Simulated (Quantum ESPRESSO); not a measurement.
## Carriers in TiO2

Aim: where do the bands of TiO2 have their extrema, how heavy are electrons and holes, and what Seebeck coefficient follows?

Main program and level: Quantum ESPRESSO 7.5; DFT PBEsol, scalar-relativistic, plane waves, GBRV ultrasoft pseudopotentials.

### 1. Set-up

The structure is cubic, space group Pa-3 (No. 205). The conventional cell has a = 4.902 Å, b = 4.902 Å, c = 4.902 Å, α = 90.00°, β = 90.00°, γ = 90.00°. Nearest to Ti lie 6 O at 2.00 Å. O has 3 Ti at 2.00 Å nearest. Farther neighbours and most contacts between anions are not listed.

### 2. A first look on a coarse mesh

A cheap first run: it tells metal from semiconductor and sets the mesh and the occupations of what follows.

Contents of probe.in:

```
 &control
    calculation='scf',
    prefix='x',
    outdir='./tmp',
    pseudo_dir='./pseudo',
    tprnfor=.true.,
    tstress=.true.,
    verbosity='high',
 /
 &system
    ibrav=0,
    nat=12,
    ntyp=2,
    ecutwfc=45.0,
    ecutrho=270.0,
    occupations='smearing',
    smearing='gaussian',
    degauss=0.01,
 /
 &electrons
    conv_thr=1.0d-07,
    mixing_beta=0.7,
    electron_maxstep=100,
 /
ATOMIC_SPECIES
 Ti     47.8670  Ti.upf
 O      15.9990  O.upf
CELL_PARAMETERS angstrom
     4.901934000    0.000000000    0.000000000
     0.000000000    4.901934000    0.000000000
     0.000000000    0.000000000    4.901934000
ATOMIC_POSITIONS crystal
 Ti     0.500000000   0.500000000   0.000000000
 Ti     0.500000000   0.000000000   0.500000000
 Ti     0.000000000   0.500000000   0.500000000
 Ti     0.000000000   0.000000000   0.000000000
 O      0.159131000   0.840869000   0.340869000
 O      0.840869000   0.340869000   0.159131000
 O      0.340869000   0.159131000   0.840869000
 O      0.659131000   0.659131000   0.659131000
 O      0.840869000   0.159131000   0.659131000
 O      0.159131000   0.659131000   0.840869000
 O      0.659131000   0.840869000   0.159131000
 O      0.340869000   0.340869000   0.340869000
K_POINTS automatic
 4 4 4 0 0 0
```

Launch:

```console
$ OMP_NUM_THREADS=1 mpirun -n 4 pw.x -nk 4 -in probe.in > probe.out
```

What it wrote:

```text
Program PWSCF v.7.5

     This program is part of the open-source Quantum ESPRESSO suite
     for quantum simulation of materials; please cite
         "P. Giannozzi et al., J. Phys.:Condens. Matter 21 395502 (2009);
         "P. Giannozzi et al., J. Phys.:Condens. Matter 29 465901 (2017);
         "P. Giannozzi et al., J. Chem. Phys. 152 154105 (2020);
     in publications or presentations arising from this work. More details at

     Message from routine setup:
     using ibrav=0 with symmetry is DISCOURAGED, use correct ibrav instead

     G-vector sticks info
     --------------------
     sticks:   dense  smooth     PW     G-vecs:    dense   smooth      PW
     Sum        1861    1225    357                59589    32423    5185

     Using Slab Decomposition

     bravais-lattice index     =            0
     lattice parameter (alat)  =       9.2633  a.u.
     unit-cell volume          =     794.8753 (a.u.)^3
     number of atoms/cell      =           12
     number of atomic types    =            2
     number of electrons       =        96.00
     number of Kohn-Sham states=           58
     kinetic-energy cutoff     =      45.0000  Ry
     charge density cutoff     =     270.0000  Ry
     scf convergence threshold =      1.0E-07
     mixing beta               =       0.7000
     number of iterations used =            8  plain     mixing
     Exchange-correlation= SLA  PW   PSX  PSC
                           (   1   4  10   8   0   0   0)

     celldm(1)=   9.263313  celldm(2)=   0.000000  celldm(3)=   0.000000
     celldm(4)=   0.000000  celldm(5)=   0.000000  celldm(6)=   0.000000

     crystal axes: (cart. coord. in units of alat)
               a(1) = (   1.000000   0.000000   0.000000 )
               a(2) = (   0.000000   1.000000   0.000000 )
               a(3) = (   0.000000   0.000000   1.000000 )

     reciprocal axes: (cart. coord. in units 2 pi/alat)
               b(1) = (  1.000000  0.000000  0.000000 )
               b(2) = (  0.000000  1.000000  0.000000 )
               b(3) = (  0.000000  0.000000  1.000000 )

     PseudoPot. # 1 for Ti read from file:
     ./pseudo/Ti.upf
     Pseudo is Ultrasoft + core correction, Zval = 12.0
     Using radial grid of  851 points,  6 beta functions with:
                l(1) =   0
                l(2) =   0
                l(3) =   1
                l(4) =   1
                l(5) =   2
                l(6) =   2
     Q(r) pseudized with  6 coefficients,  rinner =    1.000   1.000   1.000
                                                       1.000   1.000

     PseudoPot. # 2 for O  read from file:
     ./pseudo/O.upf
     Pseudo is Ultrasoft + core correction, Zval =  6.0
     Using radial grid of  737 points,  5 beta functions with:
                l(1) =   0
                l(2) =   0
                l(3) =   1
                l(4) =   1
                l(5) =   2
     Q(r) pseudized with  8 coefficients,  rinner =    0.900   0.900   0.900
                                                       0.900   0.900

     atomic species   valence    mass     pseudopotential
     Ti               12.00    47.86700     Ti( 1.00)
     O                 6.00    15.99900     O ( 1.00)

     24 Sym. Ops., with inversion, found (18 have fractional translation)

                                    s                        frac. trans.

      isym =  1     identity

 cryst.   s( 1) = (     1          0          0      )
                  (     0          1          0      )
                  (     0          0          1      )

 cart.    s( 1) = (  1.0000000  0.0000000  0.0000000 )
                  (  0.0000000  1.0000000  0.0000000 )
                  (  0.0000000  0.0000000  1.0000000 )

      isym =  2     180 deg rotation - cart. axis [0,0,1]

 cryst.   s( 2) = (    -1          0          0      )    f =(  0.5000000 )
                  (     0         -1          0      )       (  0.0000000 )
                  (     0          0          1      )       ( -0.5000000 )

 cart.    s( 2) = ( -1.0000000  0.0000000  0.0000000 )    f =(  0.5000000 )
                  (  0.0000000 -1.0000000  0.0000000 )       (  0.0000000 )
                  (  0.0000000  0.0000000  1.0000000 )       ( -0.5000000 )

      isym =  3     180 deg rotation - cart. axis [0,1,0]

 cryst.   s( 3) = (    -1          0          0      )    f =(  0.0000000 )
                  (     0          1          0      )       (  0.5000000 )
                  (     0          0         -1      )       (  0.5000000 )

 cart.    s( 3) = ( -1.0000000  0.0000000  0.0000000 )    f =(  0.0000000 )
                  (  0.0000000  1.0000000  0.0000000 )       (  0.5000000 )
                  (  0.0000000  0.0000000 -1.0000000 )       (  0.5000000 )

      isym =  4     180 deg rotation - cart. axis [1,0,0]

 cryst.   s( 4) = (     1          0          0      )    f =(  0.5000000 )
                  (     0         -1          0      )       (  0.5000000 )
                  (     0          0         -1      )       (  0.0000000 )

 cart.    s( 4) = (  1.0000000  0.0000000  0.0000000 )    f =(  0.5000000 )
                  (  0.0000000 -1.0000000  0.0000000 )       (  0.5000000 )
                  (  0.0000000  0.0000000 -1.0000000 )       (  0.0000000 )

      isym =  5     120 deg rotation - cart. axis [-1,-1,-1]

 cryst.   s( 5) = (     0          0          1      )
                  (     1          0          0      )
                  (     0          1          0      )

 cart.    s( 5) = (  0.0000000  1.0000000  0.0000000 )
                  (  0.0000000  0.0000000  1.0000000 )
                  (  1.0000000  0.0000000  0.0000000 )

      isym =  6     120 deg rotation - cart. axis [-1,1,1]

 cryst.   s( 6) = (     0          0         -1      )    f =(  0.0000000 )
                  (    -1          0          0      )       (  0.5000000 )
                  (     0          1          0      )       (  0.5000000 )

 cart.    s( 6) = (  0.0000000 -1.0000000  0.0000000 )    f =(  0.0000000 )
                  (  0.0000000  0.0000000  1.0000000 )       (  0.5000000 )
                  ( -1.0000000  0.0000000  0.0000000 )       (  0.5000000 )

      isym =  7     120 deg rotation - cart. axis [1,1,-1]

 cryst.   s( 7) = (     0          0         -1      )    f =(  0.5000000 )
[...]
cart.    s( 7) = (  0.0000000  1.0000000  0.0000000 )    f =(  0.5000000 )
[...]
isym =  8     120 deg rotation - cart. axis [1,-1,1]

 cryst.   s( 8) = (     0          0          1      )    f =(  0.5000000 )
[...]
0.0000   0.0000

          k = 0.0000 0.0000-0.5000 (  4068 PWs)   bands (ev):

[...]
13.2631  13.2631

     occupation numbers
[...]
0.0000   0.0000

          k = 0.0000 0.2500 0.2500 (  4060 PWs)   bands (ev):

[...]
12.9881  13.2817

     occupation numbers
[...]
0.0000   0.0000

          k = 0.0000 0.2500-0.5000 (  4044 PWs)   bands (ev):

[...]
13.3502  13.3502

     occupation numbers
[...]
0.0000   0.0000

          k = 0.0000-0.5000-0.5000 (  4076 PWs)   bands (ev):

[...]
13.4151  13.4151

     occupation numbers
[...]
0.0000   0.0000

          k = 0.2500 0.2500 0.2500 (  4043 PWs)   bands (ev):

[...]
13.1852  13.4376

     occupation numbers
[...]
0.0000   0.0000

          k = 0.2500 0.2500-0.5000 (  4028 PWs)   bands (ev):

[...]
13.4393  13.4393

     occupation numbers
[...]
0.0000   0.0000

          k = 0.2500-0.5000-0.5000 (  4064 PWs)   bands (ev):

[...]
13.7013  13.7013

     occupation numbers
[...]
0.0000   0.0000

          k =-0.5000-0.5000-0.5000 (  4032 PWs)   bands (ev):

[...]
13.8357  13.8357

     occupation numbers
[...]
0.0000   0.0000

          k = 0.0000-0.5000 0.2500 (  4044 PWs)   bands (ev):

[...]
12.1676  12.1676  12.4855  12.4855  12.6520  12.6520  12.9864  12.9864
    13.2621  13.2621

     occupation numbers
     1.0000   1.0000   1.0000   1.0000   1.0000   1.0000   1.0000   1.0000
     1.0000   1.0000   1.0000   1.0000   1.0000   1.0000   1.0000   1.0000
     1.0000   1.0000   1.0000   1.0000   1.0000   1.0000   1.0000   1.0000
     1.0000   1.0000   1.0000   1.0000   1.0000   1.0000   1.0000   1.0000
     1.0000   1.0000   1.0000   1.0000   1.0000   1.0000   1.0000   1.0000
     1.0000   1.0000   1.0000   1.0000   1.0000   1.0000   1.0000   1.0000
     0.0000   0.0000   0.0000   0.0000   0.0000   0.0000   0.0000   0.0000
     0.0000   0.0000

     the Fermi energy is    10.9934 ev

!    total energy              =    -735.79128650 Ry
     estimated scf accuracy    <       0.00000009 Ry
     smearing contrib. (-TS)   =      -0.00000000 Ry
     internal energy E=F+TS    =    -735.79128650 Ry

     The total energy is F=E-TS. E is the sum of the following terms:
     one-electron contribution =    -193.21199607 Ry
     hartree contribution      =     147.00732406 Ry
     xc contribution           =    -128.77773787 Ry
     ewald contribution        =    -560.80887662 Ry

     convergence has been achieved in  16 iterations

     negative rho (up, down):  5.257E-03 0.000E+00

     Forces acting on atoms (cartesian axes, Ry/au):

     atom    1 type  1   force =     0.00000000    0.00000000   -0.00000000
     atom    2 type  1   force =     0.00000000    0.00000000    0.00000000
     atom    3 type  1   force =     0.00000000    0.00000000    0.00000000
     atom    4 type  1   force =    -0.00000000    0.00000000   -0.00000000
     atom    5 type  2   force =     0.00083464   -0.00083464   -0.00083464
     atom    6 type  2   force =    -0.00083464   -0.00083464    0.00083464
     atom    7 type  2   force =    -0.00083464    0.00083464   -0.00083464
     atom    8 type  2   force =     0.00083464    0.00083464    0.00083464
     atom    9 type  2   force =    -0.00083464    0.00083464    0.00083464
     atom   10 type  2   force =     0.00083464    0.00083464   -0.00083464
     atom   11 type  2   force =     0.00083464   -0.00083464    0.00083464
     atom   12 type  2   force =    -0.00083464   -0.00083464   -0.00083464
     The non-local contrib.  to forces
     atom    1 type  1   force =    -0.00000000    0.00000000    0.00000000
     atom    2 type  1   force =    -0.00000000   -0.00000000    0.00000000
     atom    3 type  1   force =     0.00000000    0.00000000    0.00000000
     atom    4 type  1   force =     0.00000000   -0.00000000    0.00000000
[...]
The ionic contribution  to forces
[...]
The local contribution  to forces
[...]
The core correction contribution to forces
[...]
The Hubbard contrib.    to forces
[...]
The SCF correction term to forces
[...]
atom    5 type  2   force =     0.00000587   -0.00000587   -0.00000587
     atom    6 type  2   force =    -0.00000587   -0.00000587    0.00000587
     atom    7 type  2   force =    -0.00000587    0.00000587   -0.00000587
     atom    8 type  2   force =     0.00000587    0.00000587    0.00000587
     atom    9 type  2   force =    -0.00000587    0.00000587    0.00000587
     atom   10 type  2   force =     0.00000587    0.00000587   -0.00000587
     atom   11 type  2   force =     0.00000587   -0.00000587    0.00000587
     atom   12 type  2   force =    -0.00000587   -0.00000587   -0.00000587

     Total force =     0.004089     Total SCF correction =     0.000029

     Computing stress (Cartesian axis) and pressure

     negative rho (up, down):  5.257E-03 0.000E+00
          total   stress  (Ry/bohr**3)                   (kbar)     P=      -85.13
  -0.00057871   0.00000000   0.00000000          -85.13        0.00        0.00
   0.00000000  -0.00057871   0.00000000            0.00      -85.13        0.00
   0.00000000   0.00000000  -0.00057871            0.00        0.00      -85.13

     kinetic stress (kbar)  26818.28      0.00      0.00
                                0.00  26818.28      0.00
                                0.00      0.00  26818.28

     local   stress (kbar)   -909.82     -0.00     -0.00
                               -0.00   -909.82     -0.00
                               -0.00     -0.00   -909.82

     nonloc. stress (kbar)   6793.40      0.00      0.00
                                0.00   6793.40      0.00
                                0.00      0.00   6793.40

     hartree stress (kbar)   9068.73      0.00      0.00
                                0.00   9068.73      0.00
                                0.00      0.00   9068.73

     exc-cor stress (kbar)  -4155.35      0.00      0.00
                                0.00  -4155.35     -0.00
                                0.00     -0.00  -4155.35

     corecor stress (kbar)  -3104.66      0.00      0.00
                                0.00  -3104.66     -0.00
                                0.00     -0.00  -3104.66

     ewald   stress (kbar) -34595.71     -0.00     -0.00
                               -0.00 -34595.71     -0.00
                               -0.00     -0.00 -34595.71

     hubbard stress (kbar)      0.00      0.00      0.00
                                0.00      0.00      0.00
                                0.00      0.00      0.00

     DFT-D   stress (kbar)      0.00      0.00      0.00
[...]
XDM     stress (kbar)      0.00      0.00      0.00
[...]
dft-nl  stress (kbar)      0.00      0.00      0.00
                                0.00      0.00      0.00
                                0.00      0.00      0.00

     TS-vdW  stress (kbar)      0.00      0.00      0.00
                                0.00      0.00      0.00
                                0.00      0.00      0.00

     MDB     stress (kbar)      0.00      0.00      0.00
                                0.00      0.00      0.00
                                0.00      0.00      0.00

     3D-RISM stress (kbar)      0.00      0.00      0.00
                                0.00      0.00      0.00
                                0.00      0.00      0.00

     Writing all to output data dir ./tmp/x.save/ :
     XML data file, charge density, pseudopotentials, collected wavefunctions

   JOB DONE.
```

Run time: 30 s. Hardware: 4 MPI ranks of Arm Neoverse V1, shared host; peak memory 0.16 GiB; 2 min of CPU time.

A gap read on the k-mesh alone can miss the band edges.

Numbers from this step:

* free energy: -10010.9504 eV
* energy per atom: -834.2459 eV
* volume per atom: 9.816 Å³
* pressure: -8.513 GPa
* gap on the ground-state mesh: 1.399 eV

The cell starts stretched (-8.5 GPa), and the mesh shows a gap of 1.40 eV.

(Part 1 of 7 ends here.)

[Launcher and loader lines and one remark on files are left out of these logs.]

[Logs are printed without paths, hosts, clocks, repeated set-up lines and the standing remarks that a program may print on its own settings, such as how far it seeks lower states.]

[Hosts, paths, dates, database ids (printed as entryN), source tags and the programs' standing remarks are cut or masked in the printed files.]
